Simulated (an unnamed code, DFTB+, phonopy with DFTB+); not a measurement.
**MgO (P6_3mc): a ladder of cost for phonons**

What does a cheap method lose on the vibrations of MgO (P6_3mc)?

Calculated with the unnamed code; DFT LDA, scalar-relativistic, plane waves, PAW (first level).

### Step 1. The starting structure

Symmetry: P6_3mc, No. 186, hexagonal system. Conventional cell: a = 3.308 Å, b = 3.308 Å, c = 4.983 Å, α = 90.00°, β = 90.00°, γ = 120.00°. Nearest to Mg lie 4 O at 1.97 to 1.99 Å. Nearest to O lie 4 Mg at 1.97 to 1.99 Å. Farther neighbours and most contacts between anions are not listed.

### Step 2. A first look

A cheap run with smearing and empty bands tells whether the crystal has a gap, which sets the smearing width and the k meshes later on.

File input.yaml:

```yaml
crystal:
  lattice:
    - [3.30778699, 0.0, 0.0]
    - [-1.65389349, 2.86462756, 0.0]
    - [0.0, 0.0, 4.98288167]
  atoms:
    - { symbol: Mg, position: [0.33333333, 0.66666667, 0.00215974] }
    - { symbol: Mg, position: [0.66666667, 0.33333333, 0.50215974] }
    - { symbol: O, position: [0.33333333, 0.66666667, 0.40244026] }
    - { symbol: O, position: [0.66666667, 0.33333333, 0.90244026] }
kpoints:
  mp_grid: { grid: [6, 6, 4] }
hamiltonian:
  xc: lda
scf:
  occupations: { method: gaussian, width: 0.1 }
output:
  forces: true
  stress: true
  eigenvalues: true
```

On the command line:

```bash
> dft run input.yaml --threads 2 --pin off --max-ram 5120MiB --backend cpu --events-out ev --progress --plain --runs-dir out
```

Numbers of over 12 decimals in the logs are rounded to 6 here.

Output:

```text
Engine: dft, x86_64-unknown-linux-gnu
Pseudopotentials: kind: paw
Pseudopotential: Mg, paw, valence charge 10, recommended cutoff 420 eV (normal), Mg.paw
Pseudopotential: O, paw, valence charge 6, recommended cutoff 420 eV (normal), O.paw
Functional definition: SPW92
  exchange = slater_x
  correlation = pw_c
Crystal: 4 atoms, lattice volume = 47.216 Å³
Basis set: ecut = 420 eV, 929 PW (Γ)
Bands: 20, of which v1, the nominal top of the filled ones, is band 16 counted from 1 (15 counted from 0)
Symmetry: 12 space group operations
Space group: P63mc (ITA 186), of the structure as read, at distance tolerance 3.6e-5 Å
k-points: 21 of 144 (time reversal used)
Non-local potential: Mg, projectors of the file, l = 0: 3, l = 1: 2, l = 2: 1
Non-local potential: O, projectors of the file, l = 0: 2, l = 1: 2, l = 2: 1
PAW form: soft (Blöchl's): semilocal exchange-correlation on the pseudo side does not see the compensation charge
[...]
E_smearing   = -0.000000  (= −TS)
  E_closure    = -0.000000  (closes the sum)
  Σ components = -4919.551202   (vs F -4919.551202, Δ=0.00e0)
--- Forces (eV/Å), atoms counted from 1 ---
  atom   1  Mg    -0.00000000     0.00000000     0.03971272
  atom   2  Mg     0.00000000    -0.00000000     0.03971272
  atom   3  O      0.00000000     0.00000000    -0.03973148
  atom   4  O      0.00000000    -0.00000000    -0.03973148
  max |Σ_I F_I| component: 3.75e-5 eV/Å
--- Stress (GPa, compression-positive) ---
       -4.421611      -0.000000       0.000000
       -0.000000      -4.421611       0.000000
        0.000000       0.000000      -3.935588
  P = ⅓ Tr σ = -4.2596 GPa (-42.596 kbar)
--- Band table (eV; the first three rows and the last of 21) ---
  k-point 0: bands = [... 12 lower, 3.8940, 4.2376, 4.2376, 4.6880, 8.0471, 13.0081, 14.8464, 18.5144]
  k-point 1: bands = [... 12 lower, 3.9425, 3.9425, 4.1852, 4.1852, 8.9421, 12.1106, 15.8056, 18.5634]
  k-point 2: bands = [... 12 lower, 4.0629, 4.0629, 4.0629, 4.0629, 10.5499, 10.5499, 17.6565, 17.6565]
  k-point 20: bands = [... 12 lower, 2.5376, 2.5376, 4.2961, 4.2961, 12.9791, 12.9791, 14.4127, 14.4127]
[key lines of the parts left out:]
SCF converged after 6 iterations
Free energy (F): -4919.551202 eV
Fermi energy:    6.367583 eV
```

It took 9.1 s on 2 threads of Intel Xeon Platinum 8259CL at 2.50GHz (Skylake/Cascade Lake), shared host; peak memory 0.31 GiB; 2.3 s of CPU time.

Worked out from the results:

```
pressure          : -4.260 GPa
gap on the k-mesh : 3.359 eV
volume per atom   : 11.80 Å³
```

A gap of 3.4 eV opens on this mesh, so the crystal is taken as an insulator; the start stands at -4.3 GPa.

### Step 3. Relaxation

Harmonic phonons need atoms free of forces, and the cell at zero pressure is wanted, so the reference level first brings cell and atoms to rest.

input.yaml, the sections that differ from step 2:

```yaml
kpoints:
  mp_grid: { grid: [9, 9, 4] }
scf:
  occupations: { method: gaussian, width: 0.02 }
output:
  forces: true
  stress: true
  eigenvalues: true
  write_density: true
  write_potential: true
  elf: true
  volumetric_format: npy
relax:
  adjacent_minimum: "off"
  f_tol: 0.005
  max_steps: 80
  cell: { stress_tol: 0.05 }
# crystal, hamiltonian: as in step 2
```

Output:

```text
[...]
Crystal: 4 atoms, lattice volume = 47.216 Å³
Basis set: ecut = 420 eV, 929 PW (Γ)
Bands: 20, of which v1, the nominal top of the filled ones, is band 16 counted from 1 (15 counted from 0)
Symmetry: 12 space group operations
[...]
k-points: 36 of 324 (time reversal used)
[...]
SCF iter   1: F=—  HF=-4919.592035 eV  |F-HF|=—  |Δ(HF+E_count)|=         —  Δρ=1.67e-2  dr2=1.18e-1  ethr=1.77e-3  ⟨swp⟩=6.1  Hψ=3392  notcnv=0
[...]
SCF iter   6: F=-4919.551561 eV  HF=-4919.551561 eV  |F-HF|=1.03e-7  |Δ(HF+E_count)|=   1.76e-7  Δρ=1.59e-5  dr2=5.43e-8  ethr=3.13e-10  ⟨swp⟩=8.9  Hψ=5786  notcnv=0
SCF 1 converged in 6 iterations: F = -4919.551561 eV  dr2 = 5.43e-8
[...]
relax step   1: F+E_penalty+E_count = -4919.55156085 eV  Δ(F+E_penalty+E_count) = +0.000e0 eV  max|allowed force component| = 3.984e-2 eV/Å  Δτ_max = 0.0000 Å  P = -4.258 GPa  Ω = 47.216 Å³  (6 SCF iters, dr2 threshold 1.00e-7 eV, accepted)
[...]
relax step   2: F+E_penalty+E_count = -4919.56941965 eV  Δ(F+E_penalty+E_count) = -1.786e-2 eV  max|allowed force component| = 2.222e-2 eV/Å  Δτ_max = 0.0005 Å  P = -2.385 GPa  Ω = 46.500 Å³  energy of the carried Pulay correction = +3.086e-3 eV  (5 SCF iters, dr2 threshold 4.00e-7 eV, accepted)
[...]
relax step   4: F+E_penalty+E_count = -4919.57942693 eV  Δ(F+E_penalty+E_count) = +1.547e-4 eV  max|allowed force component| = 1.191e-4 eV/Å  Δτ_max = 0.0000 Å  P = -0.003 GPa  Ω = 45.657 Å³  energy of the carried Pulay correction = +6.777e-3 eV  (4 SCF iters, dr2 threshold 3.04e-8 eV, accepted)
[...]
relax step   6: F+E_penalty+E_count = -4919.57405529 eV  Δ(F+E_penalty+E_count) = -3.716e-4 eV  max|allowed force component| = 2.352e-3 eV/Å  Δτ_max = 0.0002 Å  P = -0.002 GPa  Ω = 45.584 Å³  energy of the carried Pulay correction = +3.222e-4 eV  (4 SCF iters, dr2 threshold 1.14e-7 eV, accepted)
[...]
relax step   7: F+E_penalty+E_count = -4919.57367686 eV  Δ(F+E_penalty+E_count) = +3.784e-4 eV  max|allowed force component| = 2.388e-3 eV/Å  Δτ_max = 0.0000 Å  P = -0.009 GPa  Ω = 45.584 Å³  stress off target by 1.57e-2 GPa  SCF on the basis re-selected at this cell (its energy is not comparable with the rows above)  (5 SCF iters)
[...]
SCF converged after 5 iterations
Free energy (F): -4919.573677 eV
[...]
Internal energy: -4919.573677 eV  (E = F + TS)
E sigma→0 (E₀):  -4919.573677 eV
Fermi energy:    6.804843 eV
[...]
--- Forces (eV/Å), atoms counted from 1 ---
  atom   1  Mg    -0.00000000     0.00000000    -0.00238883
  atom   2  Mg     0.00000000    -0.00000000    -0.00238883
  atom   3  O     -0.00000000    -0.00000000     0.00238698
  atom   4  O     -0.00000000     0.00000000     0.00238698
  max |Σ_I F_I| component: 3.69e-6 eV/Å
--- Stress (GPa, compression-positive) ---
       -0.005535       0.000000       0.000000
        0.000000      -0.005535      -0.000000
       -0.000000      -0.000000      -0.015696
  P = ⅓ Tr σ = -0.0089 GPa (-0.089 kbar)
--- Band table (eV; the first three rows and the last of 36) ---
  k-point 0: bands = [... 12 lower, 4.2033, 4.5562, 4.5562, 5.0309, 8.5788, 13.6076, 15.4728, 19.0875]
  k-point 1: bands = [... 12 lower, 4.2531, 4.2531, 4.5034, 4.5034, 9.4811, 12.6965, 16.4439, 19.1407]
  k-point 2: bands = [... 12 lower, 4.3763, 4.3763, 4.3763, 4.3763, 11.1117, 11.1117, 18.3113, 18.3113]
  k-point 35: bands = [... 12 lower, 2.7994, 2.7994, 4.6302, 4.6302, 13.4510, 13.4510, 14.9852, 14.9852]
--- Relaxed structure (5 steps of the walk, 5 accepted, 2 SCFs on fresh bases) ---
  F+E_penalty+E_count = -4919.57367686 eV   max|allowed force component| = 2.388e-3 eV/Å   (the final SCF, on the basis selected at the relaxed cell)
  cell:  # Å, volume = 45.5844 Å³
    - [3.271671, -2.8552322968663315e-9, 1.1801697135673476e-17]
    - [-1.635835, 2.833350, -5.283330839040648e-18]
    - [1.77781884234269e-17, 1.0741423311983868e-18, 4.917524]
  atoms:
    - { symbol: Mg, position: [0.333333, 0.666667, 0.00192898] }
    - { symbol: Mg, position: [0.666667, 0.333333, 0.501929] }
    - { symbol: O, position: [0.333333, 0.666667, 0.402671] }
    - { symbol: O, position: [0.666667, 0.333333, 0.902671] }
```

The job ended after 13 s (2 threads; peak memory 0.4 GiB).

Step by step:

| step | energy less that of the first step (eV) | largest force component (eV/Å) | pressure (GPa) | volume (Å³) |
| --- | --- | --- | --- | --- |
| 1 | 0.0000 | 0.0398 | -4.26 | 47.22 |
| 2 | -0.0179 | 0.0222 | -2.38 | 46.50 |
| 3 | -0.0280 | 0.0015 | 0.11 | 45.62 |
| 4 | -0.0279 | 0.0001 | 0.00 | 45.66 |
| 5* | -0.0221 | 0.0001 | -0.21 | 45.66 |
| 6 | -0.0225 | 0.0024 | 0.00 | 45.58 |
| 7* | -0.0221 | 0.0024 | -0.01 | 45.58 |

Relaxation steps marked * repeat the geometry before them on a plane-wave basis chosen anew for their cell, so energy and pressure can jump there.

The run keeps the 12 symmetry operations that it works with, so distortions that break them were not tested.

| conventional cell, symmetrised | before | after | change |
| --- | --- | --- | --- |
| a (Å) | 3.308 | 3.272 | -1.1 % |
| b (Å) | 3.308 | 3.272 | -1.1 % |
| c (Å) | 4.983 | 4.918 | -1.3 % |
| volume (Å³/atom) | 11.80 | 11.40 | -3.5 % |

The relaxed structure:

```xyz
4
Lattice="3.2717 0.0000 0.0000 -1.6358 2.8334 0.0000 0.0000 0.0000 4.9175" Properties=species:S:1:pos:R:3 pbc="T T T"
Mg    0.0000    1.8889    0.0095
Mg    1.6358    0.9445    2.4682
O     0.0000    1.8889    1.9801
O     1.6358    0.9445    4.4389
```

Worked out from the results:

- pressure: -0.008922 GPa
- gap on the k-mesh: 3.548 eV
- volume per atom: 11.40 Å³

### Step 4. Tight relaxation

Linear response wants forces and stress near zero, so the relaxation is tightened. Mesh or smearing change with it, which can move the cell a little.

File input.yaml:

```yaml
crystal:
  lattice:
    - [3.2716709113, -2.9e-09, 0.0]
    - [-1.6358354532, 2.8333501235, 0.0]
    - [0.0, 0.0, 4.9175242903]
  atoms:
    - { symbol: Mg, position: [0.3333333333, 0.6666666667, 0.001928977] }
    - { symbol: Mg, position: [0.6666666667, 0.3333333333, 0.501928977] }
    - { symbol: O, position: [0.3333333333, 0.6666666667, 0.402671023] }
    - { symbol: O, position: [0.6666666667, 0.3333333333, 0.902671023] }
kpoints:
  mp_grid: { grid: [9, 9, 4] }
hamiltonian:
  xc: lda
scf:
  occupations: { method: fixed }
output:
  forces: true
  stress: true
  eigenvalues: true
relax:
  adjacent_minimum: "off"
  f_tol: 0.001
  max_steps: 60
  cell: { stress_tol: 0.01 }
```

Output:

```text
[...]
Crystal: 4 atoms, lattice volume = 45.584 Å³
Basis set: ecut = 420 eV, 929 PW (Γ)
Bands: 20, of which v1, the nominal top of the filled ones, is band 16 counted from 1 (15 counted from 0)
Symmetry: 12 space group operations
[...]
k-points: 36 of 324 (time reversal used)
[...]
SCF iter   1: F=—  HF=-4919.614017 eV  |F-HF|=—  |Δ(HF+E_count)|=         —  Δρ=1.70e-2  dr2=1.15e-1  ethr=1.77e-3  ⟨swp⟩=4.8  Hψ=3024  notcnv=0  defer=71
[...]
SCF iter   6: F=-4919.573677 eV  HF=-4919.573677 eV  |F-HF|=5.66e-8  |Δ(HF+E_count)|=   2.21e-7  Δρ=1.21e-5  dr2=3.06e-8  ethr=3.13e-10  ⟨swp⟩=6.0  Hψ=3392  notcnv=0
SCF 1 converged in 6 iterations: F = -4919.573677 eV  dr2 = 3.06e-8
[...]
relax step   1: F+E_penalty+E_count = -4919.57367683 eV  Δ(F+E_penalty+E_count) = +0.000e0 eV  max|allowed force component| = 2.393e-3 eV/Å  Δτ_max = 0.0000 Å  P = -0.009 GPa  Ω = 45.584 Å³  (6 SCF iters, dr2 threshold 1.00e-7 eV, accepted)
[...]
relax step   2: F+E_penalty+E_count = -4919.57369435 eV  Δ(F+E_penalty+E_count) = -1.752e-5 eV  max|allowed force component| = 2.728e-3 eV/Å  Δτ_max = 0.0002 Å  P = -0.004 GPa  Ω = 45.581 Å³  energy of the carried Pulay correction = +1.455e-5 eV  (4 SCF iters, dr2 threshold 2.49e-9 eV, accepted)
[...]
relax step   5: F+E_penalty+E_count = -4919.57386388 eV  Δ(F+E_penalty+E_count) = -5.056e-5 eV  max|allowed force component| = 4.097e-5 eV/Å  Δτ_max = 0.0001 Å  P = -0.000 GPa  Ω = 45.549 Å³  energy of the carried Pulay correction = +1.597e-4 eV  (7 SCF iters, accepted)
[...]
relax step   8: F+E_penalty+E_count = -4919.57362101 eV  Δ(F+E_penalty+E_count) = +1.238e-5 eV  max|allowed force component| = 8.734e-6 eV/Å  Δτ_max = 0.0000 Å  P = -0.002 GPa  Ω = 45.542 Å³  stress off target by 5.70e-3 GPa  SCF on the basis re-selected at this cell (its energy is not comparable with the rows above)  (4 SCF iters)
[...]
SCF converged after 4 iterations
Free energy (F): -4919.573621 eV
[...]
Internal energy: -4919.573621 eV  (E = F + TS)
E sigma→0 (E₀):  -4919.573621 eV
Fermi energy:    5.058056 eV
[...]
--- Stress (GPa, compression-positive) ---
        0.000467      -0.000000       0.000000
       -0.000000       0.000467      -0.000000
        0.000000      -0.000000      -0.005702
  P = ⅓ Tr σ = -0.0016 GPa (-0.016 kbar)
--- Band table (eV; the first three rows and the last of 36) ---
  k-point 0: bands = [... 12 lower, 4.2006, 4.5619, 4.5619, 5.0581, 8.5936, 13.6323, 15.5189, 19.0701]
  k-point 1: bands = [... 12 lower, 4.2516, 4.2516, 4.5077, 4.5077, 9.5005, 12.7238, 16.4875, 19.1212]
  k-point 2: bands = [... 12 lower, 4.3777, 4.3777, 4.3777, 4.3777, 11.1362, 11.1362, 18.3579, 18.3579]
  k-point 35: bands = [... 12 lower, 2.8093, 2.8093, 4.6510, 4.6510, 13.4637, 13.4637, 15.0096, 15.0096]
--- Relaxed structure (6 steps of the walk, 5 accepted, 2 SCFs on fresh bases) ---
[...]
cell:  # Å, volume = 45.5419 Å³
    - [3.275263, -2.8676536672838343e-9, 0]
    - [-1.637632, 2.836461, 0]
    - [0, 0, 4.902167]
  atoms:
    - { symbol: Mg, position: [0.333333, 0.666667, 0.00119163] }
    - { symbol: Mg, position: [0.666667, 0.333333, 0.501192] }
    - { symbol: O, position: [0.333333, 0.666667, 0.403408] }
    - { symbol: O, position: [0.666667, 0.333333, 0.903408] }
```

The job ended after 12 s (2 threads; peak memory 0.39 GiB; 24 s of CPU time).

Step by step:

| step | energy less that of the first step (eV) | largest force component (eV/Å) | pressure (GPa) | volume (Å³) |
| --- | --- | --- | --- | --- |
| 1 | 0.0000 | 0.0024 | -0.01 | 45.58 |
| 2 | 0.0000 | 0.0027 | 0.00 | 45.58 |
| 3 | -0.0001 | 0.0004 | -0.03 | 45.56 |
| 4 | -0.0004 | 0.0032 | 0.12 | 45.51 |
| 5 | -0.0002 | 0.0000 | 0.00 | 45.55 |
| 6* | 0.0001 | 0.0001 | -0.01 | 45.55 |
| 7 | 0.0000 | 0.0000 | 0.00 | 45.54 |
| 8* | 0.0001 | 0.0000 | 0.00 | 45.54 |

Relaxation steps marked * repeat the geometry before them on a plane-wave basis chosen anew for their cell, so energy and pressure can jump there. Relaxation step 4 was tried and not accepted.

Forces are held to the 12 operations that the run works with; a distortion that breaks them can't arise in this run.

| conventional cell, symmetrised | before | after | change |
| --- | --- | --- | --- |
| a (Å) | 3.272 | 3.275 | +0.1 % |
| b (Å) | 3.272 | 3.275 | +0.1 % |
| c (Å) | 4.918 | 4.902 | -0.3 % |
| volume (Å³/atom) | 11.40 | 11.39 | -0.1 % |

Final coordinates:

```cif
data_structure
_symmetry_space_group_name_H-M 'P 1'
_symmetry_Int_Tables_number 1
_cell_length_a 3.2753
_cell_length_b 3.2753
_cell_length_c 4.9022
_cell_angle_alpha 90.000
_cell_angle_beta 90.000
_cell_angle_gamma 120.000
_cell_volume 45.54
loop_
_atom_site_label
_atom_site_type_symbol
_atom_site_fract_x
_atom_site_fract_y
_atom_site_fract_z
_atom_site_occupancy
Mg1 Mg 0.33333 0.66667 0.00119 1
Mg2 Mg 0.66667 0.33333 0.50119 1
O3 O 0.33333 0.66667 0.40341 1
O4 O 0.66667 0.33333 0.90341 1
```

Worked out from the results:

```yaml
pressure: -0.001589 GPa
gap_on_the_k_mesh: 3.536 eV
volume_per_atom: 11.39 Å³
```

The pressure is down to 0.002 GPa, small enough for phonons.

(Continued in part 2 of 3.)

[Host names and launcher messages were left out of these logs when they were recorded.]

[Logs are printed without paths, hosts, clocks, repeated set-up lines and the standing remarks that a program may print on its own settings, such as how far it seeks lower states.]

[Hosts, paths, dates, database ids (printed as entryN), source tags and the programs' standing remarks are cut or masked in the printed files.]
